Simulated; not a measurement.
# Na_i (8-fold void) in NaI (Fm-3m), charge 0

Aim: the structure, spin and electronic states of Na_i (8-fold void) in NaI (Fm-3m) with charge 0. The model is a cell of 54 host atoms with 1 Na put in.

Calculated with an electronic-structure code; plane-wave PAW DFT, PBEsol; relaxation and single points of a defect supercell.

## Step 1: The structure

The cell holds 55 atoms: 28 Na and 27 I. Cell: a = 13.582 Å, b = 13.582 Å, c = 13.582 Å, α = 60.0°, β = 60.0°, γ = 60.0°. It derives from NaI (space group Fm-3m). Nearest the centre at fractional (0.750, 0.083, 0.750): Na55 at 0.00 Å, I54 at 2.77 Å, Na41 at 2.77 Å, Na5 at 2.77 Å, I24 at 2.77 Å, I40 at 2.77 Å, Na37 at 2.77 Å, I42 at 2.77 Å.

As a file:

```xyz
55
Lattice="0.0000 9.6039 9.6039 9.6039 0.0000 9.6039 9.6039 9.6039 0.0000" Properties=species:S:1:pos:R:3 pbc="T T T"
Na    0.0000    0.0000    0.0000
I     3.2013    3.2013    3.2013
Na    3.2013    3.2013    0.0000
I     6.4026    6.4026    3.2013
Na    6.4026    6.4026    0.0000
I     9.6039    9.6039    3.2013
Na    3.2013    0.0000    3.2013
I     6.4026    3.2013    6.4026
Na    6.4026    3.2013    3.2013
I     9.6039    6.4026    6.4026
Na    9.6039    6.4026    3.2013
I    12.8052    9.6039    6.4026
Na    6.4026    0.0000    6.4026
I     9.6039    3.2013    9.6039
Na    9.6039    3.2013    6.4026
I    12.8052    6.4026    9.6039
Na   12.8052    6.4026    6.4026
I    16.0065    9.6039    9.6039
Na    0.0000    3.2013    3.2013
I     3.2013    6.4026    6.4026
Na    3.2013    6.4026    3.2013
I     6.4026    9.6039    6.4026
Na    6.4026    9.6039    3.2013
I     9.6039   12.8052    6.4026
Na    3.2013    3.2013    6.4026
I     6.4026    6.4026    9.6039
Na    6.4026    6.4026    6.4026
I     9.6039    9.6039    9.6039
Na    9.6039    9.6039    6.4026
I    12.8052   12.8052    9.6039
Na    6.4026    3.2013    9.6039
I     9.6039    6.4026   12.8052
Na    9.6039    6.4026    9.6039
I    12.8052    9.6039   12.8052
Na   12.8052    9.6039    9.6039
I    16.0065   12.8052   12.8052
Na    0.0000    6.4026    6.4026
I     3.2013    9.6039    9.6039
Na    3.2013    9.6039    6.4026
I     6.4026   12.8052    9.6039
Na    6.4026   12.8052    6.4026
I     9.6039   16.0065    9.6039
Na    3.2013    6.4026    9.6039
I     6.4026    9.6039   12.8052
Na    6.4026    9.6039    9.6039
I     9.6039   12.8052   12.8052
Na    9.6039   12.8052    9.6039
I    12.8052   16.0065   12.8052
Na    6.4026    6.4026   12.8052
I     9.6039    9.6039   16.0065
Na    9.6039    9.6039   12.8052
I    12.8052   12.8052   16.0065
Na   12.8052   12.8052   12.8052
I    16.0065   16.0065   16.0065
Na    8.0033   14.4059    8.0033
```

Known beforehand: the electronic dielectric constant, 3.48, and the static one, 7.34, from a response run on this crystal (DFPT, PBEsol) at that run's own cell.

The cell's shortest repeat is 13.6 Å.

The total moment is held at 1 μB.

## Step 2: Geometry, PBEsol

Random displacements of about 0.05 Å break the site symmetry at the start, so that the relaxation can reach a distorted minimum if there is one. Forces are taken at one point at (¼, ¼, ¼). The electron count is odd, so at least one spin is unpaired; this run locks the moment at 1 μB.

q0_M1.relax/input.yaml

```yaml
crystal:
  lattice:
    - [0.0, 3.20130261, 3.20130261]
    - [3.20130261, 0.0, 3.20130261]
    - [3.20130261, 3.20130261, 0.0]
  atoms:
    - { symbol: Na, position: [0.0, 0.0, 0.0] }
    - { symbol: I, position: [0.5, 0.5, 0.5] }
  supercell: [3, 3, 3]
  defects: [{ interstitial: { symbol: Na, position: [0.75, 0.083333, 0.75] } }]
basis:
  ecutwfc: 420
  xc_grid: 2
hamiltonian:
  xc: pbesol
  pseudopotentials: { kind: paw, paw: { folder: soft_1 }, xc_functional: pbe }
kpoints:
  mp_grid: { grid: [1, 1, 1], shift: [0.25, 0.25, 0.25] }
magnetization:
  spin_polarized: true
  initial_magnetization: 1
  spin_locking: { lock_magnetization: hard }
scf:
  occupations: { method: fixed }
  max_iter: 100
output:
  forces: true
  charged_corrections: { epsilon: 3.48, static_epsilon: 7.34 }
relax:
  f_tol: 0.02
  max_steps: 80
  random_displacement: { amplitude: 0.05, seed: 5500 }
checkpoint:
  write: "../q0_M1.relax.run"
  compress: false
  write_wavefunctions: true
  write_every: 100000
```

The run is started by

```
$ dft run input.yaml --threads 4 --pin off --max-ram 15073MiB --backend cpu --events-out ev --progress --plain --runs-dir out
```

Numbers of over 12 decimals in the logs are rounded to 6 here.

What it wrote:

```text
[... repeated set-up lines and file paths are left out, and long positions are rounded to six places ...]
Engine: dft, aarch64-unknown-linux-gnu
Pseudopotentials: kind: paw
Pseudopotential: Na, paw, valence charge 9, recommended cutoff 420 eV (normal), soft_1/Na.paw
Pseudopotential: I, paw, valence charge 17, recommended cutoff 420 eV (normal), soft_1/I.paw
Functional definition: PBEsol
  exchange = pbesol_x
  correlation = pbesol_c
Crystal: 55 atoms, lattice volume = 1771.634 Å³
Basis set: ecut = 420 eV, 34621 PW (Γ), exchange–correlation on 192×192×192 points (8 copies of the dense FFT grid, shifted against one another)
Bands: 428, of which v1, the nominal top of the filled ones, is band 356 counted from 1 (355 counted from 0)
Symmetry: 1 space group operations
k-points: 1
Non-local potential: Na, projectors of the file, l = 0: 3, l = 1: 2, l = 2: 1
Non-local potential: I, projectors of the file, l = 0: 2, l = 1: 2, l = 2: 2, l = 3: 1
PAW form: soft (Blöchl's): semilocal exchange-correlation on the pseudo side does not see the compensation charge
PAW frozen core: Na, regenerated for the run's functional, and the local potential with it (the file was generated under x = pbe(κ = 0.804, μ = 0.219515), c = pbe(β = 0.066725))
PAW frozen core: I, regenerated for the run's functional, and the local potential with it (the file was generated under x = pbe(κ = 0.804, μ = 0.219515), c = pbe(β = 0.066725))
PAW one-centre angular grid: Na, 110 points (default); XC on 64 Gauss nodes
PAW one-centre angular grid: I, 590 points (default); XC on 64 Gauss nodes
Initial density: superposition of atomic densities (chi_scale 0.1, normalization cell, long waves kept (reshape's long-wave potential 0.21 eV rms))
Starting moments: Σ|m| = 1 μB on 55 of 55 sites
Initial wavefunctions: pseudopotential atomic-orbital guess
Functional: x = pbesol(κ = 0.804, μ = 0.123457), c = pbesol(β = 0.046)
SCF iter   1: F=—  HF=-242098.079445 eV  |F-HF|=—  |Δ(HF+E_count)|=         —  Δρ=3.20e-2 (↑3.05e-2 ↓3.20e-2)  dr2=7.50e1  dr2_m=2.57e-2  M=1.000 μB ∫|m|=1.007 μB  β_m=0.30  ethr=3.10e-3  ⟨swp⟩=6.0  Hψ=2466  notcnv=0  defer=138
preconditioner: auto → Resta (q_TF=auto, 2.343 Å⁻¹)  ε∞=3.7  [insulator: Δε(μ)=0.393 eV  Ē_g=6.822 eV  n_scr=386 (ndim 8)  ℏωp=11.3 eV  f_vac=0.004  ε∞_Penn≈3.7]
spin=Collinear: Resta preconditioning applied to the charge; magnetization (m = ρ↑ − ρ↓) channel mixes plain (no charge-response kernel on spin).
SCF iter   2: F=—  HF=-242077.182798 eV  |F-HF|=—  |Δ(HF+E_count)|=    2.09e1  Δρ=1.92e-2 (↑1.81e-2 ↓1.92e-2)  dr2=3.03e1  dr2_m=1.14e-2  M=1.000 μB ∫|m|=1.012 μB  β_m=0.53  ethr=3.10e-3  ⟨swp⟩=3.0  Hψ=1351  notcnv=0  defer=138
SCF iter   3: F=—  HF=-242064.027986 eV  |F-HF|=—  |Δ(HF+E_count)|=    1.32e1  Δρ=3.67e-3 (↑3.62e-3 ↓3.67e-3)  dr2=1.32e0  dr2_m=5.80e-4  M=1.000 μB ∫|m|=1.038 μB  β_m=0.77  ethr=3.10e-3  ⟨swp⟩=4.0  Hψ=1447  notcnv=0  defer=136
SCF iter   4: F=—  HF=-242063.607221 eV  |F-HF|=—  |Δ(HF+E_count)|=   4.21e-1  Δρ=9.06e-4 (↑9.06e-4 ↓8.97e-4)  dr2=1.41e-1  dr2_m=1.04e-4  M=1.000 μB ∫|m|=1.054 μB  β_m=0.85  ethr=1.86e-4  ⟨swp⟩=4.5  Hψ=1682  notcnv=0  defer=141
SCF iter   5: F=—  HF=-242063.581009 eV  |F-HF|=—  |Δ(HF+E_count)|=   2.62e-2  Δρ=4.37e-4 (↑4.31e-4 ↓4.37e-4)  dr2=1.16e-2  dr2_m=5.16e-6  M=1.000 μB ∫|m|=1.055 μB  β_m=0.86  ethr=1.98e-5  ⟨swp⟩=5.0  Hψ=1562  notcnv=0  defer=141
SCF iter   6: F=—  HF=-242063.581872 eV  |F-HF|=—  |Δ(HF+E_count)|=   8.63e-4  Δρ=7.83e-5 (↑7.81e-5 ↓7.83e-5)  dr2=5.84e-4  dr2_m=9.21e-7  M=1.000 μB ∫|m|=1.058 μB  β_m=0.93  ethr=1.63e-6  ⟨swp⟩=2.5  Hψ=1434  notcnv=0  defer=141
SCF iter   7: F=—  HF=-242063.581070 eV  |F-HF|=—  |Δ(HF+E_count)|=   8.02e-4  Δρ=2.51e-5 (↑2.51e-5 ↓2.51e-5)  dr2=5.42e-5  dr2_m=3.61e-8  M=1.000 μB ∫|m|=1.058 μB  β_m=0.97  ethr=8.22e-8  ⟨swp⟩=2.0  Hψ=1563  notcnv=0  defer=141
SCF iter   8: F=-242063.581142 eV  HF=-242063.581140 eV  |F-HF|=1.52e-6  |Δ(HF+E_count)|=   7.01e-5  Δρ=8.84e-6 (↑8.84e-6 ↓8.59e-6)  dr2=5.11e-6  dr2_m=3.85e-9  M=1.000 μB ∫|m|=1.058 μB  ethr=1.41e-9  ⟨swp⟩=4.5  Hψ=2942  notcnv=0
SCF 1 converged in 8 iterations: F = -242063.581142 eV  dr2 = 5.11e-6
  greatest PAW one-centre occupation: 0.999 electrons in one spin orbital (limit 2), on the Na atom at site 54 (counted from 0), in its partial waves of l = 0
relax step   1: F+E_penalty+E_count = -242063.58114152 eV  Δ(F+E_penalty+E_count) = +0.000e0 eV  max|allowed force component| = 5.639e-1 eV/Å  Δτ_max = 0.0000 Å  (8 SCF iters, dr2 threshold 1.00e-5 eV, accepted)
[... the SCF cycles and remarks between the steps are left out from here to the last step ...]
relax step   2: F+E_penalty+E_count = -242064.25046472 eV  Δ(F+E_penalty+E_count) = -6.693e-1 eV  max|allowed force component| = 3.052e-1 eV/Å  Δτ_max = 0.1720 Å  (6 SCF iters, dr2 threshold 1.99e-5 eV, accepted)
relax step   3: F+E_penalty+E_count = -242064.50034749 eV  Δ(F+E_penalty+E_count) = -2.499e-1 eV  max|allowed force component| = 8.794e-2 eV/Å  Δτ_max = 0.2000 Å  (6 SCF iters, dr2 threshold 5.82e-6 eV, accepted)
relax step   4: F+E_penalty+E_count = -242064.53024326 eV  Δ(F+E_penalty+E_count) = -2.990e-2 eV  max|allowed force component| = 4.980e-3 eV/Å  Δτ_max = 0.1035 Å  (6 SCF iters, dr2 threshold 6.42e-7 eV, accepted)
iter 1 solved again at ethr=8.05e-11 eV; its pass at ethr=3.10e-3 eV (dr2=5.72e-7 eV) is discarded
SCF iter   1: F=—  HF=-242064.530243 eV  |F-HF|=—  |Δ(HF+E_count)|=         —  Δρ=2.64e-6 (↑2.64e-6 ↓2.62e-6)  dr2=5.72e-7  dr2_m=9.36e-10  M=1.000 μB ∫|m|=1.058 μB  β_m=0.30  ethr=8.05e-11  ⟨swp⟩=1.0  Hψ=2232  notcnv=0  defer=139
SCF iter   2: F=—  HF=-242064.530243 eV  |F-HF|=—  |Δ(HF+E_count)|=   1.64e-7  Δρ=2.00e-6 (↑2.00e-6 ↓1.98e-6)  dr2=3.65e-7  dr2_m=5.40e-10  M=1.000 μB ∫|m|=1.058 μB  β_m=0.65  ethr=8.04e-11  ⟨swp⟩=2.0  Hψ=907  notcnv=0  defer=139
SCF iter   3: F=-242064.530243 eV  HF=-242064.530243 eV  |F-HF|=5.27e-9  |Δ(HF+E_count)|=   2.98e-7  Δρ=3.06e-7 (↑3.06e-7 ↓3.03e-7)  dr2=1.42e-8  dr2_m=6.28e-12  M=1.000 μB ∫|m|=1.058 μB  ethr=1.41e-11  ⟨swp⟩=2.5  Hψ=2927  notcnv=0
SCF 5 converged in 3 iterations: F = -242064.530243 eV  dr2 = 1.42e-8
relax step   5: F+E_penalty+E_count = -242064.53024335 eV  Δ(F+E_penalty+E_count) = -9.954e-8 eV  max|allowed force component| = 5.057e-3 eV/Å  Δτ_max = 0.0000 Å  (3 SCF iters, accepted)
NSCF: frozen V_eff on 1 k-points
the band table was solved once a step of the walk had ended and its energy, with any forces and stress, was formed, with the checks that follow a solve (3850 applications of the Hamiltonian). They found nothing against the state; [...]
SCF converged after 3 iterations
Magnetization: 1.0000 μB (356.0000 up, 355.0000 down)
Absolute magnetization: 1.0433 μB (∫|ρ↑−ρ↓|, with the PAW one-centre terms)
Spin contamination: 0.0004 ħ² per cell (⟨S²⟩ above its minimum at these occupations)
Per-site moments (μB) at R_I (Å): [(0.00803745, 1.300573), (0.00335022, 1.315600), (0.00832637, 1.301484), [... 52 left out ...]
Free energy (F): -242064.530243 eV
Harris-Foulkes:  -242064.530243 eV  (|F-HF|=5.27e-9)
Internal energy: -242064.530243 eV  (E = F + TS)
E sigma→0 (E₀):  -242064.530243 eV
Fermi energy:    7.110732 (↑ 7.110732, ↓ 3.332173) eV
--- Per-component energies (eV) ---
  E_band       = -16522.822865
  E_kinetic    = 7498.457490
  E_local      = -99582.918364  (includes V_loc(G=0)·N_el)
  E_nonlocal   = 11013.632459
  E_hartree    = 40277.008150
  E_xc         = -3921.588819
  E_vxc        = -4324.008570  (∫ρ·V_xc dr)
  E_paw        = -134976.746776  (= ΣΔE_a)
  E_vpaw       = -11681.933713  (= ΣTr[D̂ρ^β])
  E_aug_tail   = -0.066010  (compensation charges beyond the density's cutoff)
  E_ewald      = -62384.967469
  E_core_change = 12.659095  (= ΣΔE_core)
  E_smearing   = -0.000000  (= −TS)
  E_closure    = -0.000000  (closes the sum)
  Σ components = -242064.530243   (vs F -242064.530243, Δ=0.00e0)
--- Forces (eV/Å), atoms counted from 1 ---
  atom   1  Na     0.00080583    -0.00238900     0.00028744
  atom   2  I      0.00086389    -0.00003590     0.00064080
  [... 2 atoms left out ...]
  atom   5  Na     0.00140395    -0.00234717    -0.00199026
  [... 18 atoms left out ...]
  atom  24  I     -0.00309921     0.00281904     0.00247255
  [... 11 atoms left out ...]
  atom  36  I     -0.00109600    -0.00071061    -0.00481478
  atom  37  Na    -0.00325521    -0.00490936     0.00255022
  [... 2 atoms left out ...]
  atom  40  I     -0.00142062    -0.00044988    -0.00126808
  atom  41  Na     0.00505707     0.00340646     0.00212961
  atom  42  I      0.00127682     0.00298777     0.00243737
  [... 4 atoms left out ...]
  atom  47  Na    -0.00246894     0.00130226    -0.00333171
  [... 6 atoms left out ...]
  atom  54  I      0.00120359    -0.00082268     0.00015796
  atom  55  Na    -0.00152478    -0.00149619    -0.00036431
  max |Σ_I F_I| component: 1.16e-5 eV/Å
--- Band table (eV) ---
  k-point 0 ↑: bands = ["-47.0674", "-47.0008", "-46.9989", "-46.9981", [... 420 left out ...] "11.2575", "11.2632", "11.2646", "11.3046"]
  k-point 0 ↓: bands = ["-47.0624", "-46.9967", "-46.9948", "-46.9938", [... 420 left out ...] "11.2931", "11.2963", "11.2975", "11.3412"]
--- Relaxed structure (5 steps of the walk, 5 accepted, 0 SCFs on fresh bases) ---
  F+E_penalty+E_count = -242064.53024335 eV   max|allowed force component| = 5.057e-3 eV/Å
  atoms:
    - { symbol: Na, position: [0.003369, -0.002651, 0.003526] }
    - { symbol: I, position: [0.167025, 0.165772, 0.167559] }
    [... 2 atoms left out ...]
    - { symbol: Na, position: [0.037631, -0.013299, 0.654745] }
    [... 18 atoms left out ...]
    - { symbol: I, position: [0.488861, 0.169940, 0.837767] }
    [... 11 atoms left out ...]
    - { symbol: I, position: [0.496923, 0.829469, 0.837946] }
    - { symbol: Na, position: [0.654300, -0.013525, 0.038985] }
    [... 2 atoms left out ...]
    - { symbol: I, position: [0.837079, 0.169564, 0.490441] }
    - { symbol: Na, position: [0.654622, -0.013374, 0.654143] }
    - { symbol: I, position: [0.836758, 0.169590, 0.837607] }
    [... 4 atoms left out ...]
    - { symbol: Na, position: [0.654336, 0.370594, 0.654715] }
    [... 6 atoms left out ...]
    - { symbol: I, position: [0.837272, 0.822051, 0.837369] }
    - { symbol: Na, position: [0.749379, 0.082664, 0.751173] }
```

Run time: 4.8 min. Hardware: 4 threads of Arm Neoverse V2, shared host; peak memory 7.3 GiB.

Step by step:

```tsv
step	energy less that of the first step (eV)	largest force component (eV/Å)
1	0.0000	0.5639
2	-0.6693	0.3052
3	-0.9192	0.0879
4	-0.9491	0.0050
5	-0.9491	0.0051
```

The atoms that moved most (Å, from the sites as typed, ahead of the random displacement, the mean shift of all atoms taken out):

```tsv
atom	dx	dy	dz	length
Na37	0.245	0.248	-0.245	0.426
Na41	-0.248	-0.244	-0.240	0.423
Na47	0.244	-0.241	0.243	0.420
Na5	-0.242	0.239	0.238	0.415
I24	0.075	-0.072	-0.072	0.126
I54	-0.069	0.069	-0.067	0.118
I42	0.070	0.066	0.065	0.116
I40	-0.063	-0.063	0.068	0.112
```

The largest force component ends at 0.0051 eV/Å, within the tolerance of 0.02 eV/Å. The energy fell by 0.95 eV, counted from the randomly displaced start.

Neighbours of Na55 at the end:

```tsv
atom	distance (Å)
I24	2.889
I54	2.890
I40	2.891
I42	2.892
Na37	3.192
Na41	3.192
Na47	3.193
Na5	3.197
```

(Part 1 of 2 ends here.)

[Logs are printed without paths, hosts, clocks, repeated set-up lines and the standing remarks that a program may print on its own settings, such as how far it seeks lower states.]

[Hosts, paths, dates, database ids (printed as entryN), source tags and the programs' standing remarks are cut or masked in the printed files.]

[A defect's name tells the site on which it was built; relaxed atoms can leave that site.]

[For some hosts the program warned that the k-mesh of the response run may be too coarse for force constants and the static dielectric constant; such warnings are not shown here.]
